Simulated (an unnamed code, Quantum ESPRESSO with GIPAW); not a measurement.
# How far relaxation moves the shieldings of K3ScF6

Shieldings are sensitive to bond lengths. How much do they change when the atoms of K3ScF6 are relaxed?

Method: DFT, PBEsol, plane-wave PAW (pslibrary 1.0.0 recipes), relaxation, in Quantum ESPRESSO with GIPAW 8.0dev (patched build).

### 1. The starting structure

It takes space group Fm-3m (No. 225, cubic). Conventional cell: a = 8.953 Å, b = 8.953 Å, c = 8.953 Å, α = 90.00°, β = 90.00°, γ = 90.00°. Sc has 6 F at 2.01 Å nearest. Nearest to K lie 6 F at 2.47 Å. Nearest to K lie 12 F at 3.17 Å. Nearest to F lie 1 Sc at 2.01 Å and 5 K at 2.47 to 3.17 Å. Farther neighbours and most contacts between anions are not listed.

### 2. Relaxing the atoms

The free atoms are relaxed at fixed cell.

relax.in

```
&control
  calculation = 'relax'
  prefix = 'x'
  outdir = './tmp/'
  pseudo_dir = './'
  nstep = 50
  forc_conv_thr = 6.0d-04
  etot_conv_thr = 1.0d-05
/
&system
  ibrav = 0
  nat = 10
  ntyp = 3
  ecutwfc = 50
  ecutrho = 400
  nbnd = 40
/
&electrons
  conv_thr = 1.0d-08
  mixing_beta = 0.7
  electron_maxstep = 100
/
&ions
/
ATOMIC_SPECIES
  Sc 44.956 Sc.pbesol-spn-kjpaw_psl.1.0.0-gipaw.UPF
  K 39.098 K.pbesol-spn-kjpaw_psl.1.0.0-gipaw.UPF
  F 18.998 F.pbesol-n-kjpaw_psl.1.0.0-gipaw.UPF
CELL_PARAMETERS angstrom
  0.00000000 4.47663281 4.47663281
  4.47663281 0.00000000 4.47663281
  4.47663281 4.47663281 0.00000000
ATOMIC_POSITIONS crystal
  Sc 0.00000000 0.00000000 0.00000000
  K 0.50000000 0.50000000 0.50000000
  K 0.25000000 0.25000000 0.25000000
  K 0.75000000 0.75000000 0.75000000
  F 0.77542989 0.77542989 0.22457011
  F 0.77542989 0.22457011 0.77542989
  F 0.22457011 0.77542989 0.22457011
  F 0.22457011 0.77542989 0.77542989
  F 0.22457011 0.22457011 0.77542989
  F 0.77542989 0.22457011 0.22457011
K_POINTS automatic
  3 3 3 0 0 0
```

On the command line:

```
$ mpirun -np 4 pw.x -nk 4 -in relax.in > relax.out
```

Log:

```text
using ibrav=0 with symmetry is DISCOURAGED, use correct ibrav instead

     bravais-lattice index     =            0
     lattice parameter (alat)  =      11.9637  a.u.
     unit-cell volume          =    1210.8240 (a.u.)^3
     number of atoms/cell      =           10
     number of atomic types    =            3
     number of electrons       =        80.00
     number of Kohn-Sham states=           40
     kinetic-energy cutoff     =      50.0000  Ry
     charge density cutoff     =     400.0000  Ry
     scf convergence threshold =      1.0E-08
     mixing beta               =       0.7000
     number of iterations used =            8  plain     mixing
     energy convergence thresh.=      1.0E-05
     force convergence thresh. =      6.0E-04
     Exchange-correlation= SLA-PW-PSX-PSC
                           (   1   4  10   8   0   0   0)
     nstep                     =           50

     celldm(1)=  11.963695  celldm(2)=   0.000000  celldm(3)=   0.000000
     celldm(4)=   0.000000  celldm(5)=   0.000000  celldm(6)=   0.000000

     crystal axes: (cart. coord. in units of alat)
               a(1) = (   0.000000   0.707107   0.707107 )
               a(2) = (   0.707107   0.000000   0.707107 )
               a(3) = (   0.707107   0.707107   0.000000 )

     reciprocal axes: (cart. coord. in units 2 pi/alat)
               b(1) = ( -0.707107  0.707107  0.707107 )
               b(2) = (  0.707107 -0.707107  0.707107 )
               b(3) = (  0.707107  0.707107 -0.707107 )

     PseudoPot. # 1 for Sc read from file:
     ./Sc.pbesol-spn-kjpaw_psl.1.0.0-gipaw.UPF

     PseudoPot. # 2 for K  read from file:
     ./K.pbesol-spn-kjpaw_psl.1.0.0-gipaw.UPF

     PseudoPot. # 3 for F  read from file:
     ./F.pbesol-n-kjpaw_psl.1.0.0-gipaw.UPF

     atomic species   valence    mass     pseudopotential
     Sc               11.00    44.95600     Sc( 1.00)
     K                 9.00    39.09800     K ( 1.00)
     F                 7.00    18.99800     F ( 1.00)

     48 Sym. Ops., with inversion, found

   Cartesian axes

     site n.     atom                  positions (alat units)
         1        Sc     tau(   1) = (   0.0000000   0.0000000   0.0000000  )
         2        K      tau(   2) = (   0.7071068   0.7071068   0.7071068  )
         3        K      tau(   3) = (   0.3535534   0.3535534   0.3535534  )
         4        K      tau(   4) = (   1.0606602   1.0606602   1.0606602  )
         5        F      tau(   5) = (   0.7071068   0.7071068   1.0966235  )
         6        F      tau(   6) = (   0.7071068   1.0966235   0.7071068  )
         7        F      tau(   7) = (   0.7071068   0.3175901   0.7071068  )
         8        F      tau(   8) = (   1.0966235   0.7071068   0.7071068  )
         9        F      tau(   9) = (   0.7071068   0.7071068   0.3175901  )
        10        F      tau(  10) = (   0.3175901   0.7071068   0.7071068  )

     number of k points=     4
                       cart. coord. in units 2pi/alat
        k(    1) = (   0.0000000   0.0000000   0.0000000), wk =   0.0740741
        k(    2) = (   0.2357023   0.2357023  -0.2357023), wk =   0.5925926
        k(    3) = (   0.4714045   0.0000000  -0.0000000), wk =   0.4444444
        k(    4) = (  -0.0000000  -0.4714045   0.4714045), wk =   0.8888889

     Dense  grid:   163641 G-vectors     FFT dimensions: (  80,  80,  80)

     Smooth grid:    57655 G-vectors     FFT dimensions: (  54,  54,  54)

     Check: negative core charge=   -0.000004

     Initial potential from superposition of free atoms

     starting charge      79.9419, renormalised to      80.0000
     Starting wfcs are   58 randomized atomic wfcs

     Self-consistent Calculation

     iteration #  1     ecut=    50.00 Ry     beta= 0.70
     Davidson diagonalization with overlap
     ethr =  1.00E-02,  avg # of iterations =  1.0

     total energy              =    -842.59574087 Ry
     estimated scf accuracy    <       1.38737224 Ry

     iteration #  2     ecut=    50.00 Ry     beta= 0.70
     Davidson diagonalization with overlap
     ethr =  1.73E-03,  avg # of iterations =  5.0

     total energy              =    -842.83855255 Ry
     estimated scf accuracy    <       2.28428032 Ry

     iteration #  3     ecut=    50.00 Ry     beta= 0.70
     Davidson diagonalization with overlap
     ethr =  1.73E-03,  avg # of iterations =  5.0

     total energy              =    -843.29451171 Ry
     estimated scf accuracy    <       0.02675408 Ry

     iteration #  4     ecut=    50.00 Ry     beta= 0.70
     Davidson diagonalization with overlap
     ethr =  3.34E-05,  avg # of iterations =  5.0

     total energy              =    -843.30176329 Ry
     estimated scf accuracy    <       0.00325917 Ry

     iteration #  5     ecut=    50.00 Ry     beta= 0.70
     Davidson diagonalization with overlap
     ethr =  4.07E-06,  avg # of iterations =  4.0

     total energy              =    -843.30238368 Ry
     estimated scf accuracy    <       0.00008531 Ry

     iteration #  6     ecut=    50.00 Ry     beta= 0.70
     Davidson diagonalization with overlap
     ethr =  1.07E-07,  avg # of iterations =  4.2

     total energy              =    -843.30241193 Ry
     estimated scf accuracy    <       0.00002238 Ry

     iteration #  7     ecut=    50.00 Ry     beta= 0.70
[...]
[one-electron energies left out]

!    total energy              =    -843.30252452 Ry
     total all-electron energy =     -6331.220356 Ry
[...]
The total energy is the sum of the following terms:
     one-electron contribution =    -290.05497418 Ry
     hartree contribution      =     183.90168063 Ry
     xc contribution           =    -107.79544156 Ry
     ewald contribution        =    -344.73702334 Ry
     one-center paw contrib.   =    -284.61676608 Ry

     convergence has been achieved in   6 iterations

     Forces acting on atoms (cartesian axes, Ry/au):

[...]
Total force =     0.006868     Total SCF correction =     0.000143
     Energy error            =      1.0E-04 Ry
     Gradient error          =      2.8E-03 Ry/Bohr

     number of scf cycles    =   2
     number of bfgs steps    =   1

     energy             old  =    -843.3024205650 Ry
     energy             new  =    -843.3025245197 Ry

     CASE: energy            _new < energy            _old

     new trust radius        =       0.0051107623 bohr
     new conv_thr            =       0.0000000005 Ry

ATOMIC_POSITIONS (crystal)
[...]
XML data file
     NEW-OLD atomic charge density approx. for the potential

     Check: negative core charge=   -0.000004

     Self-consistent Calculation

[...]
Threshold (ethr) on eigenvalues was too large:
     Diagonalizing with lowered threshold

[...]
End of self-consistent calculation
     [one-electron energies left out]

!    total energy              =    -843.30257950 Ry
     total all-electron energy =     -6331.220411 Ry
[...]
The total energy is the sum of the following terms:
     one-electron contribution =    -290.55193633 Ry
     hartree contribution      =     184.15749893 Ry
     xc contribution           =    -107.80102303 Ry
     ewald contribution        =    -344.49027428 Ry
     one-center paw contrib.   =    -284.61684479 Ry

     convergence has been achieved in   9 iterations

     Forces acting on atoms (cartesian axes, Ry/au):

[...]
Total force =     0.001894     Total SCF correction =     0.000001
     Energy error            =      5.5E-05 Ry
     Gradient error          =      7.7E-04 Ry/Bohr

     number of scf cycles    =   3
     number of bfgs steps    =   2

     energy             old  =    -843.3025245197 Ry
     energy             new  =    -843.3025795001 Ry

     CASE: energy            _new < energy            _old

     new trust radius        =       0.0019461487 bohr
     new conv_thr            =       0.0000000001 Ry

ATOMIC_POSITIONS (crystal)
[...]
XML data file
     NEW-OLD atomic charge density approx. for the potential

     Check: negative core charge=   -0.000004

     Self-consistent Calculation

[...]
Threshold (ethr) on eigenvalues was too large:
     Diagonalizing with lowered threshold

[...]
total energy              =    -843.30258325 Ry
[...]
iteration #  3     ecut=    50.00 Ry     beta= 0.70
     Davidson diagonalization with overlap
     ethr =  3.43E-09,  avg # of iterations =  5.0

     total energy              =    -843.30258392 Ry
     estimated scf accuracy    <       0.00000021 Ry

     iteration #  4     ecut=    50.00 Ry     beta= 0.70
     Davidson diagonalization with overlap
     ethr =  2.56E-10,  avg # of iterations =  4.2

     total energy              =    -843.30258396 Ry
     estimated scf accuracy    <          5.6E-09 Ry

     iteration #  5     ecut=    50.00 Ry     beta= 0.70
     Davidson diagonalization with overlap
     ethr =  7.05E-12,  avg # of iterations =  5.8

     total energy              =    -843.30258397 Ry
     estimated scf accuracy    <          3.6E-09 Ry

     iteration #  6     ecut=    50.00 Ry     beta= 0.70
     Davidson diagonalization with overlap
     ethr =  4.47E-12,  avg # of iterations =  5.0

     total energy              =    -843.30258397 Ry
     estimated scf accuracy    <          1.5E-10 Ry

     iteration #  7     ecut=    50.00 Ry     beta= 0.70
     Davidson diagonalization with overlap
     ethr =  1.83E-13,  avg # of iterations =  6.8

     End of self-consistent calculation
     [one-electron energies left out]

!    total energy              =    -843.30258397 Ry
     total all-electron energy =     -6331.220415 Ry
     estimated scf accuracy    <          9.4E-11 Ry

     The total energy is the sum of the following terms:
     one-electron contribution =    -290.74254421 Ry
     hartree contribution      =     184.25564915 Ry
     xc contribution           =    -107.80317943 Ry
     ewald contribution        =    -344.39563200 Ry
     one-center paw contrib.   =    -284.61687748 Ry

     convergence has been achieved in   7 iterations

     Forces acting on atoms (cartesian axes, Ry/au):

[...]
atom    6 type  3   force =     0.00000000   -0.00000811   -0.00000000
     atom    7 type  3   force =    -0.00000000    0.00000811    0.00000000
     atom    8 type  3   force =    -0.00000811   -0.00000000    0.00000000
     atom    9 type  3   force =     0.00000000   -0.00000000    0.00000811
     atom   10 type  3   force =     0.00000811    0.00000000   -0.00000000

     Total force =     0.000020     Total SCF correction =     0.000029
     SCF correction compared to forces is large: reduce conv_thr to get better values
     Energy error            =      4.5E-06 Ry
     Gradient error          =      8.1E-06 Ry/Bohr

     bfgs converged in   4 scf cycles and   3 bfgs steps
     (criteria: energy <  1.0E-05 Ry, force <  6.0E-04 Ry/Bohr)

     End of BFGS Geometry Optimization

     Final energy             =    -843.3025839707 Ry

     File ./tmp/x.bfgs deleted, as requested
Begin final coordinates

ATOMIC_POSITIONS (crystal)
[...]
F                0.7761215920        0.2238784080        0.7761215920
F                0.2238784080        0.7761215920        0.2238784080
F                0.2238784080        0.7761215920        0.7761215920
F                0.2238784080        0.2238784080        0.7761215920
F                0.7761215920        0.2238784080        0.2238784080
End final coordinates

     XML data file, charge density, pseudopotentials, collected wavefunctions

   JOB DONE.
```

Run time: 88 s. Hardware: 4 MPI ranks of Arm Neoverse V1, shared host; peak memory 1.1 GiB.

Relaxation path:

| step | energy less that of the first step (eV) | largest force (eV/Å) |
| --- | --- | --- |
| 1 | 0.0000 | 0.1195 |
| 2 | -0.0014 | 0.0721 |
| 3 | -0.0022 | 0.0199 |
| 4 | -0.0022 | 0.0002 |

The relaxed structure:

```cif
data_structure
_symmetry_space_group_name_H-M 'P 1'
_symmetry_Int_Tables_number 1
_cell_length_a 6.3309
_cell_length_b 6.3309
_cell_length_c 6.3309
_cell_angle_alpha 60.000
_cell_angle_beta 60.000
_cell_angle_gamma 60.000
_cell_volume 179.43
loop_
_atom_site_label
_atom_site_type_symbol
_atom_site_fract_x
_atom_site_fract_y
_atom_site_fract_z
_atom_site_occupancy
Sc1 Sc 0.00000 0.00000 0.00000 1
K2 K 0.50000 0.50000 0.50000 1
K3 K 0.25000 0.25000 0.25000 1
K4 K 0.75000 0.75000 0.75000 1
F5 F 0.77612 0.77612 0.22388 1
F6 F 0.77612 0.22388 0.77612 1
F7 F 0.22388 0.77612 0.22388 1
F8 F 0.22388 0.77612 0.77612 1
F9 F 0.22388 0.22388 0.77612 1
F10 F 0.77612 0.22388 0.22388 1
```

The relaxation ends 0.2 meV an atom lower, with a largest force of 2.1e-4 eV/Å.

### 3. Shieldings on the relaxed structure

The current that a uniform magnetic field induces gives the shielding at each nucleus.

pw.x and gipaw.x (a patched development version of Quantum ESPRESSO), PBEsol, 60 Ry, mesh 3×3×3.

nmr.in

```
&inputgipaw
  job = 'nmr'
  prefix = 'x'
  tmp_dir = './tmp/'
  restart_mode = 'from_scratch'
  verbosity = 'low'
  q_gipaw = 0.01
  spline_ps = .true.
  conv_threshold = 1.0d-11
  use_nmr_macroscopic_shape = .false.
  pawproj(1) = .true.
  pawproj(2) = .true.
  pawproj(3) = .true.
/
```

On the command line:

```
$ mpirun -np 4 gipaw.x -in nmr.in > nmr.out
```

Log:

```text
[banner, memory and clock lines left out]
[a note of our patched build left out]

     Parallelizing q-star over 1 images

     IMPORTANT: XC functional enforced from input :
     Exchange-correlation= PBESOL
                           (   1   4  10   8   0   0   0)
     Any further DFT definition will be discarded
     Please, verify this is what you really want

     Check: negative core charge=   -0.000004
[...]
projs nearly linearly dependent: l=0  n1,n2= 1, 2  s=  0.99583929
[...]
alpha_pv=     90.3248 eV

     spline_ps is .false., expect some extrapolation errors

     q-space interpolation up to    72.00 Rydberg

     GIPAW job: nmr
     NMR macroscopic correction: no
[...]
Computing the magnetic susceptibility     isolve=0    ethr=  0.1000E-10
     Starting from scratch
     k-point #    1 of     4      pool #  1    cpu time:       2.1
[...]
End of magnetic susceptibility calculation

     f-sum rule (1st term):
           -74.5948         -0.0000         -0.0000
[...]
Sc      1    anisotropy:     -0.00    eta:    0.0000
[...]
Atom  2  K   pos: (  0.707107  0.707107  0.707107)  Total sigma:        1150.53
[...]
K       2    anisotropy:     -0.00    eta:    0.0000
[...]
Atom  3  K   pos: (  0.353553  0.353553  0.353553)  Total sigma:        1256.61
[...]
K       3    anisotropy:      0.00    eta:    0.0000
[...]
Atom  4  K   pos: (  1.060660  1.060660  1.060660)  Total sigma:        1256.61
[...]
Atom  5  F   pos: (  0.707107  0.707107  1.097602)  Total sigma:         176.96
[...]
F       5    anisotropy:    279.89    eta:    0.0000
[...]
Atom  6  F   pos: (  0.707107  1.097602  0.707107)  Total sigma:         176.96
[...]
Atom  7  F   pos: (  0.707107  0.316612  0.707107)  Total sigma:         176.96
[...]
Atom  8  F   pos: (  1.097602  0.707107  0.707107)  Total sigma:         176.96
[...]
Atom  9  F   pos: (  0.707107  0.707107  0.316612)  Total sigma:         176.96
[...]
Atom 10  F   pos: (  0.316612  0.707107  0.707107)  Total sigma:         176.96
[...]
```

Elapsed: 4.9 min, on 4 MPI ranks; peak memory 0.84 GiB.

Before and after:

| site | atom no. | mean bond before (Å) | after (Å) | σ_iso before (ppm) | after (ppm) |
| --- | --- | --- | --- | --- | --- |
| Sc | 1 | 2.011 | 2.004 | 744.3 | 743.9 |
| K(1) | 2 | 2.466 | 2.472 | 1149.0 | 1150.5 |
| K(2) | 3 | 3.174 | 3.174 | 1256.4 | 1256.6 |
| F | 5 | 2.862 | 2.862 | 175.7 | 177.0 |

### 4. What came out

* σ_iso of Sc: 744 ppm
* σ_iso of K(1): 1150.5 ppm
* σ_iso of K(2): 1256.6 ppm
* σ_iso of F: 177.0 ppm

The largest change of shielding is +1.5 ppm, on K(1). The largest move of an atom is 0.006 Å in the cell's frame. Semilocal functionals place the empty 3d states of Sc too low, which is known to deshield neighbouring F too much. This build of gipaw.x prints that it is not audited and that its numbers are no references by themselves. The session's other runs are not shown; 0 of its 8 runs failed.

[Banner, clock, file and message-heading lines were taken out of the pw.x and gipaw.x logs.]

[Logs are printed without paths, hosts, clocks, repeated set-up lines and the standing remarks that a program may print on its own settings, such as how far it seeks lower states.]

[Hosts, paths, dates, database ids (printed as entryN), source tags and the programs' standing remarks are cut or masked in the printed files.]
